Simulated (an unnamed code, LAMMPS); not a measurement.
**What do other settings change for ionic liquid BMIM+ Br- with water at 350 K (148 atoms)?**

Density of this cell: 1.26 g/cm³. The cell holds 148 atoms: 40 C, 10 N, 87 H, 6 O and 5 Br. Its edges and angles: a = 11.675 Å, b = 11.675 Å, c = 11.675 Å, α = 90.0°, β = 90.0°, γ = 90.0°. 5 BMIM+, 5 Br-, 6 H2O placed at random, at 1.26 g/cm³; overlaps pushed apart, then 10 ps at 700 K with Joung-Cheatham ions (J. Phys. Chem. B 112, 9020 (2008)); MMFF94 bonds, angles, torsions, charges and radii (Halgren, J. Comput. Chem. 17, 490 (1996)) in harmonic and 12-6 forms; SPC/E water (Berendsen, Grigera and Straatsma, J. Phys. Chem. 91, 6269 (1987)); charges of ions scaled by 0.8. Snapshot after 30 ps at 350 K and fixed volume.

Geometry: as in the input.

Reference run: Kohn-Sham DFT, PBE+D3(BJ), PAW (set soft_2), plane waves (unnamed code), cutoff 420 eV, Γ point, fixed occupations.

```
r.m.s. force component                           : 0.9131 eV/Å
pressure                                         : 1.684 GPa
gap (highest filled to lowest empty level) : 2.644 eV
SCF cycles                                       : 10
time                                             : 6.8 s on 8 threads of Intel Xeon Platinum 8488C (Sapphire Rapids), shared host
```

**Question.** The same geometry is run again with each of these changes. How far do the results move, and how long does each run take?
- spin polarised
- k-mesh 2×2×2
- support functions medium
- support functions low
- functional RPBE+D3(BJ)
- norm-conserving potentials (1240 eV)

Differences are against the plane-wave reference (Kohn-Sham DFT, PBE+D3(BJ), PAW (set soft_2), plane waves), whose r.m.s. force component is 0.913 eV/Å. Energies are set beside the reference only for runs with its functional, potentials and electron count. Times are for 8 threads of Intel Xeon Platinum 8488C (Sapphire Rapids), shared host. The reference's time includes grids, which some other runs skip.

```tsv
run	Δ force, r.m.s. (meV/Å)	share of r.m.s. force (%)	Δ energy (meV/atom)	Δ pressure (GPa)	Δ gap (eV)	cycles	time	host memory (GiB)
reference	-	-	-	-	-	10	6.8 s	2.0
spin polarised §	0.012	0.0013	0	0	1.0e-4	12	8 s	2.3
k-mesh 2×2×2	2.54	0.278	-0.091	-0.0031	-0.014	10	53 s	12
support functions medium	6.84	0.750	-3.70	-0.0335	-3.0e-4	13	58 s	3.5
support functions low	7.00	0.767	-3.70	-0.0337	0.001	11	51 s	3.4
functional RPBE+D3(BJ)	102	11.2	-	0.315	-0.0138	10	6.5 s	2.0
norm-conserving potentials (1240 eV)	12.1	1.33	-	-0.0292	-0.0018	12	30 s	6.8
```

§ No starting moments were typed, so this run doesn't test for magnetism.

Among the changes of functional, dispersion, potentials or spin set against this reference that can be judged, functional RPBE+D3(BJ) moves the forces most, by 102 meV/Å r.m.s. (11 %). Left aside here: spin polarised (0.012 meV/Å). Among numerical settings the force difference runs from 2.5 meV/Å (k-mesh 2×2×2) to 7.0 meV/Å (support functions low). At 148 atoms the fastest of the runs at a preset level, support functions low, takes roughly 7.4 times the time of plane waves (whose run also made extra analyses, so the like-for-like ratio is larger), in 11 SCF cycles against 10. Differences between support functions and plane waves include what basis error the plane-wave run still has. 

[Logs are printed without paths, hosts, clocks, repeated set-up lines and the standing remarks that a program may print on its own settings, such as how far it seeks lower states.]

[Hosts, paths, dates, database ids (printed as entryN), source tags and the programs' standing remarks are cut or masked in the printed files.]

[The MMFF94 radii named for the starting cell were scaled by 0.96; in molecules described by MMFF94, hydrogen bound to N, O or S took a small fixed 12-6 site in their place.]
